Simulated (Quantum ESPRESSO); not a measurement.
# Monolayer H-MoTe2: surface electronic structure, part 10 of 10

Wanted: the bands by layer, the work function or ionisation potential, and valence spectra of monolayer H-MoTe2.

Measurements to set the runs against:
- Band energy, valence band maximum at K minus valence band top at Gamma: 0.615 eV (ARPES (He I, 21.2 eV); pristine exfoliated monolayer, measured at 30-40 K). “Direct Measurement of the Electronic Structure and band gap nature of atomic-layer-thick 2H-MoTe2”, 2020, arxiv:2001.05894.
- Spin–orbit splitting, valence band spin splitting at K: 212 meV (ARPES, Gaussian fit of EDC; pristine exfoliated monolayer, measured at 30-40 K). “Direct Measurement of the Electronic Structure and band gap nature of atomic-layer-thick 2H-MoTe2”, 2020, arxiv:2001.05894.

Quantum ESPRESSO 7.5; DFT, PBE, plane waves, ultrasoft GBRV pseudopotentials, scalar-relativistic (the session's first sound run).

So far. Step 11 (With spin–orbit coupling): The path shows a direct gap of 1.03 eV (valence top at K, conduction bottom at K). Step 12 (With LDA: self-consistent run): Between step 6 and this run (LDA ultrasoft GBRV and potentials gbrv-LDA-1.5) the value for the gap on the k-mesh moves from 1.16 eV to 1.15 eV.

## Step 14: With LDA

Level of this step: DFT, LDA, plane waves, ultrasoft GBRV pseudopotentials, scalar-relativistic (Quantum ESPRESSO).

The run is repeated with LDA on the same cell, to see how much the levels hang on the functional.

bands.in

```
&control
  calculation = 'bands'
  prefix = 'pes'
  outdir = './tmp'
  pseudo_dir = './pp'
  verbosity = 'high'
/
&system
  ibrav = 0
  nat = 3
  ntyp = 2
  ecutwfc = 40.0
  ecutrho = 200.0
  occupations = 'smearing'
  nbnd = 21
  smearing = 'fd'
  degauss = 0.00147
/
&electrons
  conv_thr = 3e-09
  mixing_beta = 0.3
  electron_maxstep = 120
  mixing_mode = 'local-TF'
  diago_full_acc = .true.
/
ATOMIC_SPECIES
Te 127.6000 te_lda_v1.uspp.F.UPF
Mo 95.9500 mo_lda_v1.uspp.F.UPF
CELL_PARAMETERS angstrom
 3.518199740 0.000000000 0.000000000
 -1.759099870 3.046848930 0.000000000
 0.000000000 0.000000000 18.605186640
ATOMIC_POSITIONS crystal
Te 0.666666670 0.333333330 0.597806720
Mo 0.333333330 0.666666670 0.500000000
Te 0.666666670 0.333333330 0.402193280
K_POINTS crystal
48
 0.33333333 0.33333333 0.00000000 1
 0.31666667 0.31666667 0.00000000 1
 0.30000000 0.30000000 0.00000000 1
 0.28333333 0.28333333 0.00000000 1
 0.26666667 0.26666667 0.00000000 1
 0.25000000 0.25000000 0.00000000 1
 ! [... 40 more points ...]
 0.36666667 0.26666667 0.00000000 1
 0.35000000 0.30000000 0.00000000 1
```

Started as:

```console
$ OMP_NUM_THREADS=1 mpirun -n 8 pw.x -nk 8 -in bands.in > bands.out
```

The log of the run:

```text
[banner, memory and clock lines left out]
Program PWSCF v.7.5 starts

          URL

     Atomic positions and unit cell read from directory:
     ./tmp/pes.save/

     Message from routine setup:
     using ibrav=0 with symmetry is DISCOURAGED, use correct ibrav instead

     G-vector sticks info

     bravais-lattice index     =            0
     lattice parameter (alat)  =       6.6484  a.u.
     unit-cell volume          =    1345.8667 (a.u.)^3
     number of atoms/cell      =            3
     number of atomic types    =            2
     number of electrons       =        26.00
     number of Kohn-Sham states=           21
     kinetic-energy cutoff     =      40.0000  Ry
     charge density cutoff     =     200.0000  Ry
     Exchange-correlation= SLA  PZ   NOGX NOGC
                           (   1   1   0   0   0   0   0)

     celldm(1)=   6.648434  celldm(2)=   0.000000  celldm(3)=   0.000000
     celldm(4)=   0.000000  celldm(5)=   0.000000  celldm(6)=   0.000000

     crystal axes: (cart. coord. in units of alat)
               a(1) = (   1.000000   0.000000   0.000000 )
               a(2) = (  -0.500000   0.866025   0.000000 )
               a(3) = (   0.000000   0.000000   5.288269 )

     reciprocal axes: (cart. coord. in units 2 pi/alat)
               b(1) = (  1.000000  0.577351 -0.000000 )
               b(2) = (  0.000000  1.154701  0.000000 )
               b(3) = (  0.000000 -0.000000  0.189098 )

     PseudoPot. # 1 for Te read from file:
     ./pp/te_lda_v1.uspp.F.UPF
     Pseudo is Ultrasoft + core correction, Zval =  6.0
     Generated by new atomic code, or converted to UPF format
     Using radial grid of  891 points,  5 beta functions with:
                l(1) =   0
                l(2) =   0
                l(3) =   1
                l(4) =   1
                l(5) =   2
     Q(r) pseudized with  6 coefficients,  rinner =    1.800   1.800   1.800
                                                       1.800   1.800

     PseudoPot. # 2 for Mo read from file:
     ./pp/mo_lda_v1.uspp.F.UPF
     Pseudo is Ultrasoft + core correction, Zval = 14.0
     Generated by new atomic code, or converted to UPF format
     Using radial grid of  889 points,  6 beta functions with:
                l(1) =   0
                l(2) =   0
                l(3) =   1
                l(4) =   1
                l(5) =   2
                l(6) =   2
     Q(r) pseudized with  6 coefficients,  rinner =    1.000   1.000   1.000
                                                       1.000   1.000

     atomic species   valence    mass     pseudopotential
     Te                6.00   127.60000     Te( 1.00)
     Mo               14.00    95.95000     Mo( 1.00)

     12 Sym. Ops. (no inversion) found

                                    s                        frac. trans.

      isym =  1     identity

 cryst.   s( 1) = (     1          0          0      )
                  (     0          1          0      )
                  (     0          0          1      )

 cart.    s( 1) = (  1.0000000 -0.0000000  0.0000000 )
                  (  0.0000000  1.0000000  0.0000000 )
                  (  0.0000000  0.0000000  1.0000000 )

      isym =  2     180 deg rotation - cart. axis [0,1,0]

 cryst.   s( 2) = (    -1          0          0      )
                  (     1          1          0      )
                  (     0          0         -1      )

 cart.    s( 2) = ( -1.0000000  0.0000000  0.0000000 )
                  (  0.0000000  1.0000000  0.0000000 )
                  (  0.0000000  0.0000000 -1.0000000 )

      isym =  3     120 deg rotation - cryst. axis [0,0,1]

 cryst.   s( 3) = (     0          1          0      )
                  (    -1         -1          0      )
                  (     0          0          1      )

 cart.    s( 3) = ( -0.5000000 -0.8660258  0.0000000 )
                  (  0.8660250 -0.5000000  0.0000000 )
                  (  0.0000000  0.0000000  1.0000000 )

      isym =  4     120 deg rotation - cryst. axis [0,0,-1]

 cryst.   s( 4) = (    -1         -1          0      )
                  (     1          0          0      )
                  (     0          0          1      )

 cart.    s( 4) = ( -0.5000000  0.8660258  0.0000000 )
                  ( -0.8660250 -0.5000000  0.0000000 )
                  (  0.0000000  0.0000000  1.0000000 )

      isym =  5     180 deg rotation - cryst. axis [1,-1,0]

 cryst.   s( 5) = (     0         -1          0      )
[...]
cart.    s( 5) = (  0.5000000 -0.8660258  0.0000000 )
[...]
isym =  6     180 deg rotation - cryst. axis [2,1,0]

 cryst.   s( 6) = (     1          1          0      )
[...]
cart.    s( 6) = (  0.5000000  0.8660258  0.0000000 )
[...]
isym =  7     inv. 180 deg rotation - cart. axis [0,0,1]

 cryst.   s( 7) = (     1          0          0      )
[...]
cart.    s( 7) = (  1.0000000 -0.0000000  0.0000000 )
[...]
isym =  8     inv. 180 deg rotation - cart. axis [1,0,0]

 cryst.   s( 8) = (    -1          0          0      )
[...]
cart.    s( 8) = ( -1.0000000  0.0000000  0.0000000 )
[...]
isym =  9     inv.  60 deg rotation - cryst. axis [0,0,1]

 cryst.   s( 9) = (    -1         -1          0      )
[...]
cart.    s( 9) = ( -0.5000000  0.8660258  0.0000000 )
[...]
isym = 10     inv.  60 deg rotation - cryst. axis [0,0,-1]

 cryst.   s(10) = (     0          1          0      )
[...]
cart.    s(10) = ( -0.5000000 -0.8660258  0.0000000 )
[...]
isym = 11     inv. 180 deg rotation - cryst. axis [0,1,0]

 cryst.   s(11) = (     1          1          0      )
                  (     0         -1          0      )
                  (     0          0          1      )

 cart.    s(11) = (  0.5000000  0.8660258  0.0000000 )
                  (  0.8660250 -0.5000000  0.0000000 )
                  (  0.0000000  0.0000000  1.0000000 )

      isym = 12     inv. 180 deg rotation - cryst. axis [1,1,0]

 cryst.   s(12) = (     0         -1          0      )
                  (    -1          0          0      )
                  (     0          0          1      )

 cart.    s(12) = (  0.5000000 -0.8660258  0.0000000 )
                  ( -0.8660250 -0.5000000  0.0000000 )
                  (  0.0000000  0.0000000  1.0000000 )

   Cartesian axes

     site n.     atom                  positions (alat units)
         1        Te     tau(   1) = (   0.5000000   0.2886750   3.1613627  )
[...]
k(    6) = (   0.2500000   0.4330129   0.0000000), wk =   0.0416667
        k(    7) = (   0.2333333   0.4041454   0.0000000), wk =   0.0416667
        k(    8) = (   0.2166667   0.3752779   0.0000000), wk =   0.0416667
        k(    9) = (   0.2000000   0.3464103   0.0000000), wk =   0.0416667
        k(   10) = (   0.1833333   0.3175428   0.0000000), wk =   0.0416667
        k(   11) = (   0.1666667   0.2886753   0.0000000), wk =   0.0416667
        k(   12) = (   0.1500000   0.2598077   0.0000000), wk =   0.0416667
        k(   13) = (   0.1333333   0.2309402   0.0000000), wk =   0.0416667
        k(   14) = (   0.1166667   0.2020727   0.0000000), wk =   0.0416667
        k(   15) = (   0.1000000   0.1732052   0.0000000), wk =   0.0416667
        k(   16) = (   0.0833333   0.1443376   0.0000000), wk =   0.0416667
[...]
cryst. coord.
[...]
k(   41) = (   0.4666667   0.0666667   0.0000000), wk =   0.0416667
        k(   42) = (   0.4500000   0.1000000   0.0000000), wk =   0.0416667
        k(   43) = (   0.4333333   0.1333333   0.0000000), wk =   0.0416667
        k(   44) = (   0.4166667   0.1666667   0.0000000), wk =   0.0416667
        k(   45) = (   0.4000000   0.2000000   0.0000000), wk =   0.0416667
        k(   46) = (   0.3833333   0.2333333   0.0000000), wk =   0.0416667
        k(   47) = (   0.3666667   0.2666667   0.0000000), wk =   0.0416667
        k(   48) = (   0.3500000   0.3000000   0.0000000), wk =   0.0416667

     Dense  grid:    64137 G-vectors     FFT dimensions: (  30,  30, 160)

     Smooth grid:    46179 G-vectors     FFT dimensions: (  27,  27, 144)

     Dynamical RAM for                 wfc:       1.84 MB

     Dynamical RAM for     wfc (w. buffer):       1.84 MB

     Dynamical RAM for           str. fact:       1.96 MB

     Dynamical RAM for           local pot:       0.00 MB

     Dynamical RAM for          nlocal pot:       3.86 MB

     Dynamical RAM for                qrad:       2.27 MB

     Dynamical RAM for          rho,v,vnew:       6.23 MB

     Dynamical RAM for           G-vectors:       4.02 MB

     Dynamical RAM for          h,s,v(r/c):       0.08 MB

     Dynamical RAM for          <psi|beta>:       0.01 MB

     Dynamical RAM for                 psi:       3.68 MB

     Dynamical RAM for                hpsi:       3.68 MB

     Dynamical RAM for                spsi:       3.68 MB

     Dynamical RAM for      wfcinit/wfcrot:       3.70 MB

     Dynamical RAM for           addusdens:      23.85 MB

     The potential is recalculated from file :
     ./tmp/pes.save/charge-density

     negative rho (up, down):  2.366E-03 0.000E+00
     Starting wfcs are   21 randomized atomic wfcs

     Band Structure Calculation
     Davidson diagonalization with overlap

     Computing kpt #:     1  of     6 on this pool

     Computing kpt #:     2  of     6 on this pool

     Computing kpt #:     3  of     6 on this pool

     Computing kpt #:     4  of     6 on this pool

     Computing kpt #:     5  of     6 on this pool

     Computing kpt #:     6  of     6 on this pool

     ethr =  1.15E-11,  avg # of iterations = 58.4

     End of band structure calculation

          k = 0.3333 0.5774 0.0000 (  5775 PWs)   bands (ev):

   -60.1125 -34.3111 -34.2934 -34.2774  -9.9630  -9.7793  -4.1236  -3.9924
    -3.4086  -2.5811  -2.4689  -1.3405   0.4558   1.6062   2.2027   2.9969
     4.5248   5.4634   5.5289   7.6911   8.8403

          k = 0.3167 0.5485 0.0000 (  5753 PWs)   bands (ev):

   -60.1125 -34.3112 -34.2953 -34.2748  -9.9762  -9.7886  -4.1139  -4.0557
    -3.3130  -2.5742  -2.4682  -1.3285   0.4356   1.6290   2.2184   2.9556
     4.5022   5.3473   5.7208   7.6596   8.7591

          k = 0.3000 0.5196 0.0000 (  5739 PWs)   bands (ev):

   -60.1126 -34.3116 -34.2985 -34.2693 -10.0187  -9.8181  -4.1576  -4.0779
    -3.1105  -2.5585  -2.4696  -1.2893   0.3788   1.6911   2.2588   2.8336
     4.4375   5.3279   5.9694   7.5877   8.4677

          k = 0.2833 0.4907 0.0000 (  5755 PWs)   bands (ev):

   -60.1129 -34.3123 -34.3009 -34.2630 -10.0934  -9.8691  -4.2246  -4.0072
    -2.8806  -2.5386  -2.4699  -1.2211   0.3000   1.7723   2.3136   2.6543
     4.3400   5.4162   6.2479   7.5055   8.1209

          k = 0.2667 0.4619 0.0000 (  5753 PWs)   bands (ev):

   -60.1132 -34.3133 -34.3018 -34.2564 -10.2001  -9.9414  -4.2370  -3.8969
    -2.6972  -2.5153  -2.4233  -1.1270   0.2174   1.8447   2.3720   2.4565
     4.2241   5.5869   6.5500   7.4211   7.7807

          k = 0.2500 0.4330 0.0000 (  5759 PWs)   bands (ev):

   -60.1137 -34.3146 -34.3009 -34.2497 -10.3357 -10.0328  -4.1929  -3.7460
    -2.6696  -2.4861  -2.2341  -1.0129   0.1451   1.8721   2.2896   2.4226
     4.1070   5.8177   6.8356   7.3234   7.5045

          k = 0.2333 0.4041 0.0000 (  5751 PWs)   bands (ev):

   -60.1142 -34.3162 -34.2982 -34.2432 -10.4946 -10.1401  -4.0984  -3.5565
    -2.7276  -2.4471  -1.9804  -0.8868   0.0894   1.8168   2.2072   2.4548
     4.0056   6.0883   6.8965   7.1932   7.4883

          k = 0.2167 0.3753 0.0000 (  5757 PWs)   bands (ev):

   -60.1149 -34.3181 -34.2936 -34.2369 -10.6705 -10.2592  -3.9659  -3.3339
    -2.8148  -2.3934  -1.7202  -0.7568   0.0474   1.7162   2.1933   2.4614
     3.9325   6.3435   6.7401   7.0198   7.5511

          k = 0.2000 0.3464 0.0000 (  5769 PWs)   bands (ev):

[...]
3.8921   6.3047   6.8106   6.8615   7.3268

          k = 0.1833 0.3175 0.0000 (  5761 PWs)   bands (ev):

[...]
3.8785   6.0793   6.5820   7.0680   7.1894

          k = 0.1667 0.2887 0.0000 (  5739 PWs)   bands (ev):

[...]
3.8796   5.8462   6.3493   6.8245   7.5327

          k = 0.1500 0.2598 0.0000 (  5735 PWs)   bands (ev):

[...]
3.8818   5.6267   6.1226   6.6009   7.8451

          k = 0.1333 0.2309 0.0000 (  5733 PWs)   bands (ev):

[...]
3.8746   5.4254   5.9089   6.3990   8.0001

          k = 0.1167 0.2021 0.0000 (  5751 PWs)   bands (ev):

[...]
3.8519   5.2442   5.7129   6.2188   7.8406

          k = 0.1000 0.1732 0.0000 (  5757 PWs)   bands (ev):

[...]
3.8129   5.0841   5.5383   6.0598   7.6901

          k = 0.0833 0.1443 0.0000 (  5773 PWs)   bands (ev):

[...]
3.7610   4.9450   5.3877   5.9209   7.5559

[...]
k = 0.4667 0.3464 0.0000 (  5750 PWs)   bands (ev):

[...]
3.7610   4.3966   6.8120   7.1728   7.2239

          k = 0.4500 0.3753 0.0000 (  5746 PWs)   bands (ev):

[...]
3.8345   4.4862   7.0667   7.4341   7.5671

          k = 0.4333 0.4041 0.0000 (  5728 PWs)   bands (ev):

[...]
3.9521   4.5904   7.1715   7.7012   7.9719

          k = 0.4167 0.4330 0.0000 (  5752 PWs)   bands (ev):

[...]
4.0841   4.7050   7.2611   7.5020   7.9657

          k = 0.4000 0.4619 0.0000 (  5740 PWs)   bands (ev):

   -60.1129 -34.3124 -34.3100 -34.2530 -10.0923  -9.8759  -4.5525  -4.1071
    -2.8231  -2.3790  -2.0324  -1.2553   0.3035   1.8187   2.5637   2.6179
     4.2175   4.8305   7.0164   7.3586   8.1837

          k = 0.3833 0.4907 0.0000 (  5752 PWs)   bands (ev):

   -60.1128 -34.3119 -34.3052 -34.2608 -10.0451  -9.8400  -4.3938  -4.1030
    -2.9028  -2.4720  -2.3030  -1.2804   0.3470   1.7498   2.3961   2.7495
     4.3395   4.9694   6.5468   7.4647   8.3966

          k = 0.3667 0.5196 0.0000 (  5752 PWs)   bands (ev):

   -60.1126 -34.3115 -34.3002 -34.2683 -10.0037  -9.8091  -4.2247  -4.1080
    -3.0914  -2.5365  -2.4296  -1.3081   0.3961   1.6811   2.2836   2.8704
     4.4380   5.1243   6.1209   7.5711   8.6045

          k = 0.3500 0.5485 0.0000 (  5752 PWs)   bands (ev):

   -60.1125 -34.3112 -34.2956 -34.2745  -9.9742  -9.7874  -4.1178  -4.0677
    -3.3063  -2.5713  -2.4640  -1.3310   0.4381   1.6274   2.2215   2.9611
     4.5023   5.2974   5.7632   7.6570   8.7877

     XML data file, pseudopotentials, collected wavefunctions

                                        0.00s GPU  (     324 calls)
```

Wall time 15 s (8 MPI ranks of Arm Neoverse V1, shared host).

A(k,E), total over k along the path and E. Zero: valence-band maximum.

Ten even steps from '0' (0.0 eV⁻¹) to '9' (5.4 eV⁻¹), each cell a mean:
```
232100000001320000011144322332
000132223347974333222244532000
000000000366466310003310020000
231000014630002545420000003432
335666665100000042243333433233
333333320000000002333332222333
000000000000000000000000000000
100000000000000000000000000001
122322000011111000001332333221
000002556679998755653332200000
001231234642223676332000120000
332003122157676102333333344233
000130324520001550001323322100
766633352000000025100000002467
123236310000000000453322233321
310131200000000000023000000013
554332122000000033231332322245
011000000223232300002201112310
000000000000000000000023331000
000000000000000000000000000000
000000000000000000000000000000
000000000000000000000000000000
```
Columns: k along the path (Å⁻¹) from 0 to 2.82; rows upwards: E (eV) from -7.21 to 4.10.

Peaks of A(k,E) at the labelled points: for each region the eleven nearest the zero at most, each over 6 % of that point's highest, and the highest may be left out; weight and spread sum the levels within three half widths or 0.3 eV, so near peaks share levels. Peaks of the spectral function, the first 40 of 88 rows:

| point | weight on | E (eV) | A (1/eV) | weight near the peak | rms spread of levels (eV) |
| --- | --- | --- | --- | --- | --- |
| K | total | -4.57 | 7.165 | 2 | 0.066 |
| K | total | -4.45 | 7.247 | 2 | 0.066 |
| K | total | -3.87 | 6.36 | 1 | 0 |
| K | total | -3.03 | 7.49 | 2 | 0.056 |
| K | total | -2.93 | 7.463 | 2 | 0.056 |
| K | total | -1.79 | 6.354 | 1 | 0 |
| K | total | 0.01 | 6.23 | 1 | 0 |
| K | total | 1.15 | 6.428 | 1 | 0 |
| K | total | 1.75 | 6.446 | 1 | 0 |
| K | total | 2.55 | 6.289 | 1 | 0 |
| K | total | 4.07 | 6.413 | 1 | 0 |
| K | top | -4.57 | 2.042 | 0.608 | 0.065 |
| K | top | -4.45 | 2.343 | 0.608 | 0.065 |
| K | top | -3.87 | 1.974 | 0.31 | 0 |
| K | top | -3.03 | 2.881 | 0.659 | 0.054 |
| K | top | -2.93 | 2.052 | 0.659 | 0.054 |
| K | top | -1.79 | 1.728 | 0.272 | 0 |
| K | top | 0.01 | 0.642 | 0.103 | 0 |
| K | top | 1.15 | 0.304 | 0.045 | 0 |
| K | top | 1.75 | 1.716 | 0.268 | 0 |
| K | top | 2.55 | 0.827 | 0.131 | 0 |
| K | top | 4.07 | 1.192 | 0.185 | 0 |
| K | middle | -4.57 | 0.817 | 0.179 | 0.061 |
| K | middle | -4.45 | 0.477 | 0.179 | 0.061 |
| K | middle | -3.87 | 0.869 | 0.137 | 0 |
| K | middle | -2.93 | 2.108 | 0.35 | 0.024 |
| K | middle | -1.79 | 1.118 | 0.175 | 0 |
| K | middle | 0.01 | 4.113 | 0.662 | 0 |
| K | middle | 1.15 | 3.718 | 0.581 | 0 |
| K | middle | 1.75 | 1.731 | 0.265 | 0 |
| K | middle | 2.55 | 3.489 | 0.557 | 0 |
| K | middle | 4.07 | 1.742 | 0.271 | 0 |
| Γ | total | -5.05 | 6.323 | 1 | 0 |
| Γ | total | -1.87 | 6.864 | 3 | 0.121 |
| Γ | total | -1.61 | 13.02 | 3 | 0.121 |
| Γ | total | -0.83 | 12.89 | 3 | 0.136 |
| Γ | total | -0.55 | 6.77 | 3 | 0.136 |
| Γ | total | 3.11 | 13.04 | 4 | 0.125 |
| Γ | total | 3.35 | 13.24 | 4 | 0.125 |
| Γ | total | 4.09 | 6.44 | 1 | 0 |

Levels are drawn here with a half width of 0.05 eV, so heights of A(k,E) don't compare between steps with other widths.

## Step 15: Results

```json
{"ionisation potential": "4.80 eV", "electron affinity (Kohn–Sham)": "3.64 eV"}
```

What this shows: The valence top of monolayer H-MoTe2 lies 4.80 eV below the vacuum and the lowest empty level 3.64 eV without spin–orbit coupling (4.71 and 3.69 eV with it). The gap on the path is direct at K; with spin–orbit coupling it is direct at K, 1.03 eV. The scalar-relativistic gap is 0.45 eV wider than in the crystal as given, the usual direction, since the bands that disperse along the stacking narrow in few sheets; relaxation of the sheet may add to it. Against experiment, the valence top at K less that at Γ, with spin–orbit coupling, is 0.61 eV here and 0.61 eV measured (“Direct Measurement of the Electronic Structure and band gap nature of atomic-layer-thick 2H-MoTe2”, 2020, arxiv:2001.05894), alike to 0.05 eV. Against experiment, the spin–orbit splitting of the valence top at K is 0.22 eV here and 0.21 eV measured (“Direct Measurement of the Electronic Structure and band gap nature of atomic-layer-thick 2H-MoTe2”, 2020, arxiv:2001.05894), alike to 0.05 eV. The in-plane lattice is the parent's, not this functional's own, and band edges are sensitive to such strain. The affinity uses the Kohn–Sham gap, which is too small, so the true affinity is lower and the true ionisation potential usually higher.

[Logs are printed without paths, hosts, clocks, repeated set-up lines and the standing remarks that a program may print on its own settings, such as how far it seeks lower states.]

[Hosts, paths, dates, database ids (printed as entryN), source tags and the programs' standing remarks are cut or masked in the printed files.]

[Maps of the electrostatic potential energy from the unnamed code leave out the sawtooth potential of an applied field or a dipole correction, so their vacuum need not be flat; work functions include it.]
